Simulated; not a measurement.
# Phonon transport in TlCl (Pm-3m)

Aim: the lattice thermal conductivity of TlCl against temperature, and which phonons carry it.

Program: an electronic-structure code. Level of theory: DFT PBE, scalar-relativistic, plane waves, PAW. Results are calculated unless marked as measured.

The database entry behind the starting cell differs from later determinations by our own check (0.1 to 0.3 % short, probably kX units), so it need not match the best structure at ambient conditions.

**1. Set-up**

Symmetry: Pm-3m, No. 221, cubic system. The conventional cell has a = 3.834 Å, b = 3.834 Å, c = 3.834 Å, α = 90.00°, β = 90.00°, γ = 90.00°. Nearest to Tl lie 8 Cl at 3.32 Å. Nearest to Cl lie 8 Tl at 3.32 Å. Farther neighbours and most contacts between anions are not listed.

**2. A first coarse run**

Before spending time, one coarse run tells the gap and the pressure of the starting cell.

Contents of input.yaml:

```yaml
crystal:
  lattice:
    - [3.834, 0.0, 0.0]
    - [0.0, 3.834, 0.0]
    - [0.0, 0.0, 3.834]
  atoms:
    - { symbol: Tl, position: [0.0, 0.0, 0.0] }
    - { symbol: Cl, position: [0.5, 0.5, 0.5] }
kpoints:
  mp_grid: { grid: [6, 6, 6] }
hamiltonian:
  xc: pbe
scf:
  occupations: { method: gaussian, width: 0.1 }
output:
  forces: true
  stress: true
  eigenvalues: true
```

The run is started by

```
$ dft run input.yaml --threads 8 --pin off --max-ram 30720MiB --backend cpu --events-out ev --progress --plain --runs-dir out
```

Numbers of over 12 decimals in the logs are rounded to 6 here.

What it wrote:

```text
Engine: dft, aarch64-unknown-linux-gnu
Pseudopotentials: kind: paw
Pseudopotential: Tl, paw, valence charge 13, recommended cutoff 420 eV (normal), Tl.paw
Pseudopotential: Cl, paw, valence charge 7, recommended cutoff 420 eV (normal), Cl.paw
Functional definition: PBE
  parameter kappa = 0.804
  parameter beta = 0.066725
  exchange = pbe_x(kappa = kappa, mu = beta*pi^2/3)
  correlation = pbe_c(beta = beta)
Crystal: 2 atoms, lattice volume = 56.358 Å³
Basis set: ecut = 420 eV, 1141 PW (Γ), exchange–correlation on 54×54×54 points (8 copies of the dense FFT grid, shifted against one another)
Bands: 14, of which v1, the nominal top of the filled ones, is band 10 counted from 1 (9 counted from 0)
Symmetry: 48 space group operations
Space group: Pm-3m (ITA 221), of the structure as read, at distance tolerance 3.8e-5 Å
k-points: 20 of 216
Non-local potential: Tl, projectors of the file, l = 0: 2, l = 1: 2, l = 2: 2, l = 3: 1
Non-local potential: Cl, projectors of the file, l = 0: 2, l = 1: 2, l = 2: 2
PAW form: soft (Blöchl's): semilocal exchange-correlation on the pseudo side does not see the compensation charge
PAW one-centre angular grid: Tl, 590 points (default); XC on 64 Gauss nodes
PAW one-centre angular grid: Cl, 110 points (default); XC on 64 Gauss nodes
Initial density: superposition of atomic densities (neutral atoms: chi_scale 0, normalization atom), corrected by the library's trained network
Initial wavefunctions: pseudopotential atomic-orbital guess
Functional: x = pbe(κ = 0.804, μ = 0.219515), c = pbe(β = 0.066725)
SCF iter   1: F=—  HF=-12525.599185 eV  |F-HF|=—  |Δ(HF+E_count)|=         —  Δρ=4.59e-4  dr2=9.86e-5  ethr=1.77e-3  ⟨swp⟩=5.8  Hψ=1543  notcnv=0
preconditioner: auto → none  [insulator: Δε(μ)=2.064 eV  Ē_g=13.440 eV  σ=0.100 eV  W_gap=1.00  n_scr=6 (ndim 8)  ℏωp=22.1 eV  f_vac=0.000  D(μ)=0.00/eV (n_scr^D=0)  ε∞_Penn≈3.7]
SCF iter   2: F=—  HF=-12525.598514 eV  |F-HF|=—  |Δ(HF+E_count)|=   6.71e-4  Δρ=9.33e-4  dr2=9.26e-4  ethr=4.93e-7  ⟨swp⟩=3.0  Hψ=701  notcnv=0
SCF iter   3: F=—  HF=-12525.598352 eV  |F-HF|=—  |Δ(HF+E_count)|=   1.62e-4  Δρ=6.05e-4  dr2=3.89e-4  ethr=4.93e-7  ⟨swp⟩=2.0  Hψ=480  notcnv=0
SCF iter   4: F=—  HF=-12525.598265 eV  |F-HF|=—  |Δ(HF+E_count)|=   8.70e-5  Δρ=2.61e-4  dr2=6.99e-5  ethr=4.93e-7  ⟨swp⟩=2.0  Hψ=480  notcnv=0
SCF iter   5: F=—  HF=-12525.598258 eV  |F-HF|=—  |Δ(HF+E_count)|=   7.17e-6  Δρ=1.72e-4  dr2=1.98e-5  ethr=3.49e-7  ⟨swp⟩=2.0  Hψ=480  notcnv=0
SCF iter   6: F=—  HF=-12525.598281 eV  |F-HF|=—  |Δ(HF+E_count)|=   2.32e-5  Δρ=2.82e-4  dr2=7.92e-5  ethr=9.91e-8  ⟨swp⟩=2.0  Hψ=480  notcnv=0  recentre
SCF iter   7: F=—  HF=-12525.598260 eV  |F-HF|=—  |Δ(HF+E_count)|=   2.10e-5  Δρ=1.12e-4  dr2=1.24e-5  ethr=9.91e-8  ⟨swp⟩=2.0  Hψ=480  notcnv=0
SCF iter   8: F=—  HF=-12525.598257 eV  |F-HF|=—  |Δ(HF+E_count)|=   3.33e-6  Δρ=4.03e-5  dr2=1.67e-6  ethr=6.18e-8  ⟨swp⟩=1.9  Hψ=348  notcnv=0
SCF iter   9: F=—  HF=-12525.598256 eV  |F-HF|=—  |Δ(HF+E_count)|=   4.77e-7  Δρ=1.12e-5  dr2=1.26e-7  ethr=8.37e-9  ⟨swp⟩=2.0  Hψ=327  notcnv=0
SCF iter  10: F=-12525.598256 eV  HF=-12525.598256 eV  |F-HF|=5.46e-12  |Δ(HF+E_count)|=   3.55e-8  Δρ=1.81e-7  dr2=9.76e-12  ethr=5.00e-10  ⟨swp⟩=4.0  Hψ=900  notcnv=0
SCF 1 converged in 10 iterations: F = -12525.598256 eV  dr2 = 9.76e-12
  greatest PAW one-centre occupation: 0.967 electrons in one spin orbital (limit 2), on the Tl atom at site 0 (counted from 0), in its partial waves of l = 2
SCF converged after 10 iterations
Free energy (F): -12525.598256 eV
Harris-Foulkes:  -12525.598256 eV  (|F-HF|=5.46e-12)
Internal energy: -12525.598256 eV  (E = F + TS)
E sigma→0 (E₀):  -12525.598256 eV
Fermi energy:    6.254441 eV
--- Per-component energies (eV) ---
  E_band       = -38.678565
  E_kinetic    = 492.402877
  E_local      = -1191.408687  (includes V_loc(G=0)·N_el)
  E_nonlocal   = 346.413878
  E_hartree    = 422.036284
  E_xc         = -338.478320
  E_vxc        = -264.502121  (∫ρ·V_xc dr)
  E_paw        = -10820.950561  (= ΣΔE_a)
  E_vpaw       = -265.657177  (= ΣTr[D̂ρ^β])
  E_aug_tail   = 0.000124  (compensation charges beyond the density's cutoff)
  E_ewald      = -1435.613851
  E_smearing   = -0.000000  (= −TS)
  E_closure    = 0.000000  (closes the sum)
  Σ components = -12525.598256   (vs F -12525.598256, Δ=0.00e0)
--- Forces (eV/Å), atoms counted from 1 ---
  atom   1  Tl    -0.00000000     0.00000000     0.00000000
  atom   2  Cl     0.00000000    -0.00000000    -0.00000000
  max |Σ_I F_I| component: 6.90e-31 eV/Å
--- Stress (GPa, compression-positive) ---
        1.293478      -0.000000       0.000000
        0.000000       1.293478       0.000000
        0.000000       0.000000       1.293478
  P = ⅓ Tr σ = 1.2935 GPa (12.935 kbar)
--- Band table (eV; the first three rows and the last of 20) ---
  k-point 0: bands = [... 6 lower, 0.6618, 3.6828, 3.6828, 3.6828, 13.0062, 13.0062, 13.0344, 13.0344]
  k-point 1: bands = [... 6 lower, 0.4206, 3.7847, 3.7847, 3.9116, 10.8558, 12.7132, 12.7132, 13.1716]
  k-point 2: bands = [... 6 lower, -0.0236, 4.0001, 4.0001, 4.5735, 8.5494, 12.0787, 12.0787, 13.6074]
  k-point 19: bands = [... 6 lower, 3.0662, 3.1929, 3.1929, 3.1929, 7.7492, 7.7492, 7.7492, 18.0493]
```

The job ended after 0.95 s (8 threads of Arm Neoverse V1, shared host; peak memory 0.32 GiB).

In the SCF lines HF is the Harris–Foulkes energy and dr2 the Hartree energy of the density residual, in eV; the loop may stop once dr2 is under the threshold and the program's other checks hold. Hψ counts applications of the Hamiltonian.

This step gave:

- pressure: 1.293 GPa
- gap on the k-mesh: 2.075 eV
- volume per atom: 28.18 Å³

The start is under 1.3 GPa at this level and looks like an insulator or semiconductor on this mesh.

**3. Finding the static equilibrium**

The vibrations must be taken about the equilibrium of this functional, not about the starting cell, so the structure is relaxed.

input.yaml, the sections that differ from step 2:

```yaml
kpoints:
  mp_grid: { grid: [8, 8, 8] }
scf:
  occupations: { method: gaussian, width: 0.02 }
relax:
  adjacent_minimum: "off"
  f_tol: 0.005
  max_steps: 80
  cell: { stress_tol: 0.05 }
# crystal, hamiltonian, output: as in step 2
```

What it wrote:

```text
[...]
Crystal: 2 atoms, lattice volume = 56.358 Å³
Basis set: ecut = 420 eV, 1141 PW (Γ), exchange–correlation on 54×54×54 points (8 copies of the dense FFT grid, shifted against one another)
Bands: 14, of which v1, the nominal top of the filled ones, is band 10 counted from 1 (9 counted from 0)
Symmetry: 48 space group operations
[...]
k-points: 35 of 512
[...]
SCF iter   1: F=—  HF=-12525.599466 eV  |F-HF|=—  |Δ(HF+E_count)|=         —  Δρ=4.56e-4  dr2=9.73e-5  ethr=1.77e-3  ⟨swp⟩=6.3  Hψ=2755  notcnv=0
[...]
SCF iter   9: F=-12525.598580 eV  HF=-12525.598580 eV  |F-HF|=6.49e-8  |Δ(HF+E_count)|=   3.29e-7  Δρ=9.03e-6  dr2=8.17e-8  ethr=5.00e-10  ⟨swp⟩=3.5  Hψ=1930  notcnv=0
SCF 1 converged in 9 iterations: F = -12525.598580 eV  dr2 = 8.17e-8
[...]
relax step   1: F+E_penalty+E_count = -12525.59857988 eV  Δ(F+E_penalty+E_count) = +0.000e0 eV  max|allowed force component| = 5.900e-30 eV/Å  Δτ_max = 0.0000 Å  P = +1.288 GPa  Ω = 56.358 Å³  (9 SCF iters, dr2 threshold 1.00e-7 eV, accepted)
Crystal: 2 atoms, lattice volume = 58.100 Å³
[...]
iter 1 solved again at ethr=1.07e-5 eV; its pass at ethr=3.10e-3 eV (dr2=2.15e-3 eV) is discarded
[...]
SCF iter   5: F=-12525.607814 eV  HF=-12525.607814 eV  |F-HF|=3.62e-8  |Δ(HF+E_count)|=   1.08e-7  Δρ=7.42e-6  dr2=2.16e-8  ethr=1.00e-9  ⟨swp⟩=5.0  Hψ=2166  notcnv=0
SCF 2 converged in 5 iterations: F = -12525.607814 eV  dr2 = 2.16e-8
relax step   2: F+E_penalty+E_count = -12525.60781448 eV  Δ(F+E_penalty+E_count) = -9.235e-3 eV  max|allowed force component| = 1.578e-30 eV/Å  Δτ_max = 0.0000 Å  P = +0.482 GPa  Ω = 58.100 Å³  energy of the carried Pulay correction = -2.498e-4 eV  (5 SCF iters, dr2 threshold 2.00e-7 eV, accepted)
Crystal: 2 atoms, lattice volume = 59.193 Å³
Basis set: ecut = 420 eV, 1189 PW (Γ), exchange–correlation on 54×54×54 points (8 copies of the dense FFT grid, shifted against one another)
[...]
SCF iter   4: F=-12525.609437 eV  HF=-12525.609437 eV  |F-HF|=3.67e-8  |Δ(HF+E_count)|=   2.52e-6  Δρ=1.28e-5  dr2=1.21e-7  ethr=1.00e-9  ⟨swp⟩=3.7  Hψ=2239  notcnv=0
SCF 3 converged in 4 iterations: F = -12525.609437 eV  dr2 = 1.21e-7
relax step   3: F+E_penalty+E_count = -12525.60943703 eV  Δ(F+E_penalty+E_count) = -1.623e-3 eV  max|allowed force component| = 3.944e-31 eV/Å  Δτ_max = 0.0000 Å  P = +0.046 GPa  Ω = 59.193 Å³  energy of the carried Pulay correction = -4.003e-4 eV  (4 SCF iters, dr2 threshold 2.00e-7 eV, accepted)
[...]
SCF iter   1: F=—  HF=-12525.609846 eV  |F-HF|=—  |Δ(HF+E_count)|=         —  Δρ=7.27e-5  dr2=6.81e-7  ethr=5.57e-6  ⟨swp⟩=2.9  Hψ=3945  notcnv=0
eigensolver tolerance schedule: the retry pair's looser diagonalisation over-reported the residual by 1633.47 of it (diagonalisation noise at an unbounded share of the residual, at the tolerance the schedule requests for it); recorded, not acted on — ethr = c·dr2/N_el stays at c = 1.0e-1
[...]
SCF iter   2: F=—  HF=-12525.609839 eV  |F-HF|=—  |Δ(HF+E_count)|=   6.26e-6  Δρ=3.53e-5  dr2=1.62e-7  ethr=3.41e-9  ⟨swp⟩=2.2  Hψ=819  notcnv=0
[...]
SCF iter   6: F=-12525.609841 eV  HF=-12525.609841 eV  |F-HF|=3.64e-12  |Δ(HF+E_count)|=  1.84e-10  Δρ=4.70e-8  dr2=1.04e-12  ethr=1.00e-12  ⟨swp⟩=6.0  Hψ=2127  notcnv=0
SCF 4 converged in 6 iterations: F = -12525.609841 eV  dr2 = 1.04e-12
relax step   4: F+E_penalty+E_count = -12525.60984051 eV  Δ(F+E_penalty+E_count) = -4.035e-4 eV  max|allowed force component| = 1.011e-30 eV/Å  Δτ_max = 0.0000 Å  P = +0.045 GPa  Ω = 59.193 Å³  stress off target by 4.46e-2 GPa  SCF on the basis re-selected at this cell (its energy is not comparable with the rows above)  (6 SCF iters)
basis re-selected at this cell: Δ(F+E_penalty+E_count) = -4.035e-4 eV, ΔP = -0.001 GPa vs the last step (what re-selecting the basis moved, of the pressure what is left beyond the Pulay correction that the steps carried, after the strain that the cell walked since its last selection, with what the two solves' SCF thresholds leave and, on support functions, any second-order correction that the steps lacked; it is no m [...]
SCF converged after 6 iterations
Free energy (F): -12525.609841 eV
[...]
Internal energy: -12525.609841 eV  (E = F + TS)
E sigma→0 (E₀):  -12525.609841 eV
Fermi energy:    5.656906 eV
[...]
--- Stress (GPa, compression-positive) ---
        0.044642       0.000000       0.000000
       -0.000000       0.044642      -0.000000
        0.000000      -0.000000       0.044642
  P = ⅓ Tr σ = 0.0446 GPa (0.446 kbar)
--- Band table (eV; the first three rows and the last of 35) ---
  k-point 0: bands = [... 6 lower, 0.1218, 3.2504, 3.2504, 3.2504, 12.1948, 12.1948, 12.1948, 12.4721]
  k-point 1: bands = [... 6 lower, 0.0116, 3.3037, 3.3037, 3.3521, 10.7339, 12.0355, 12.0355, 12.5696]
  k-point 2: bands = [... 6 lower, -0.2475, 3.4368, 3.4368, 3.6728, 8.9736, 11.6474, 11.6474, 12.8480]
  k-point 34: bands = [... 6 lower, 2.3546, 2.7784, 2.7784, 2.7784, 7.2713, 7.2713, 7.2713, 17.1352]
--- Relaxed structure (3 steps of the walk, 3 accepted, 1 SCFs on fresh bases) ---
  F+E_penalty+E_count = -12525.60984051 eV   max|allowed force component| = 1.011e-30 eV/Å   (the final SCF, on the basis selected at the relaxed cell)
  cell:  # Å, volume = 59.1934 Å³
    - [3.897244, 0, 0]
    - [0, 3.897244, 0]
    - [0, 0, 3.897244]
  atoms:
    - { symbol: Tl, position: [0, 0, 0] }
    - { symbol: Cl, position: [0.5, 0.5, 0.5] }
```

Elapsed: 2.2 s, on 8 threads; peak memory 0.37 GiB.

Relaxation path:

| step | energy less that of the first step (eV) | largest force component (eV/Å) | pressure (GPa) | volume (Å³) |
| --- | --- | --- | --- | --- |
| 1 | 0.0000 | 0.0000 | 1.29 | 56.36 |
| 2 | -0.0092 | 0.0000 | 0.48 | 58.10 |
| 3 | -0.0109 | 0.0000 | 0.05 | 59.19 |
| 4* | -0.0113 | 0.0000 | 0.04 | 59.19 |

Relaxation steps marked * repeat the geometry before them on a plane-wave basis chosen anew for their cell, so energy and pressure can jump there.

Forces are held to the 48 operations that the run works with; a distortion that breaks them can't arise in this run.

| conventional cell, symmetrised | before | after | change |
| --- | --- | --- | --- |
| a (Å) | 3.834 | 3.897 | +1.6 % |
| b (Å) | 3.834 | 3.897 | +1.6 % |
| c (Å) | 3.834 | 3.897 | +1.6 % |
| volume (Å³/atom) | 28.18 | 29.60 | +5.0 % |

The relaxed structure:

```xyz
2
Lattice="3.8972 0.0000 0.0000 0.0000 3.8972 0.0000 0.0000 0.0000 3.8972" Properties=species:S:1:pos:R:3 pbc="T T T"
Tl    0.0000    0.0000    0.0000
Cl    1.9486    1.9486    1.9486
```

Numbers from this step:

| Quantity | Value |
| --- | --- |
| pressure | 0.04464 GPa |
| gap on the k-mesh | 2.193 eV |
| volume per atom | 29.60 Å³ |

The relaxation ends with a pressure of 0.04 GPa.

**4. Tight relaxation**

The relaxation is repeated with tighter thresholds on force and stress, since phonons are sensitive to what is left; a change of mesh or smearing in the input moves the cell too.

Contents of input.yaml:

```yaml
crystal:
  lattice:
    - [3.8972444307, 0.0, 0.0]
    - [0.0, 3.8972444307, 0.0]
    - [0.0, 0.0, 3.8972444307]
  atoms:
    - { symbol: Tl, position: [0.0, 0.0, 0.0] }
    - { symbol: Cl, position: [0.5, 0.5, 0.5] }
kpoints:
  mp_grid: { grid: [9, 9, 9] }
hamiltonian:
  xc: pbe
scf:
  occupations: { method: fixed }
output:
  forces: true
  stress: true
  eigenvalues: true
relax:
  adjacent_minimum: "off"
  f_tol: 0.001
  max_steps: 60
  cell: { stress_tol: 0.01 }
```

What it wrote:

```text
[...]
Crystal: 2 atoms, lattice volume = 59.193 Å³
Basis set: ecut = 420 eV, 1189 PW (Γ), exchange–correlation on 54×54×54 points (8 copies of the dense FFT grid, shifted against one another)
Bands: 14, of which v1, the nominal top of the filled ones, is band 10 counted from 1 (9 counted from 0)
Symmetry: 48 space group operations
[...]
k-points: 35 of 729
[...]
k-point 34: bands = [... 6 lower, 2.1211, 2.7418, 2.7510, 2.7510, 7.3893, 7.3893, 7.6958, 16.6449]
--- Relaxed structure (3 steps of the walk, 3 accepted, 1 SCFs on fresh bases) ---
[...]
cell:  # Å, volume = 59.3098 Å³
    - [3.899799, 0, 0]
    - [0, 3.899799, 0.0]
    - [0, 0.0, 3.899799]
  atoms:
    - { symbol: Tl, position: [0, 0, 0] }
    - { symbol: Cl, position: [0.500000, 0.500000, 0.500000] }
[key lines of the parts left out:]
SCF converged after 9 iterations
Free energy (F): -12525.609875 eV
Fermi energy:    4.443107 eV
P = ⅓ Tr σ = 0.0002 GPa (0.002 kbar)
```

It took 1.7 s on 8 threads; peak memory 0.37 GiB.

Little changed from the start: no atom moved by 0.005 Å and no cell edge by 0.1 %.

Numbers from this step:

```
pressure          : 2.02e-4 GPa
gap on the k-mesh : 2.450 eV
volume per atom   : 29.65 Å³
```

The residual pressure is 2.0e-4 GPa, small enough for phonons.

(Part 1 of 2 ends here.)

[Logs are printed without paths, hosts, clocks, repeated set-up lines and the standing remarks that a program may print on its own settings, such as how far it seeks lower states.]

[Hosts, paths, dates, database ids (printed as entryN), source tags and the programs' standing remarks are cut or masked in the printed files.]

[A step with changed settings may run another functional than the one named; its input shows which.]
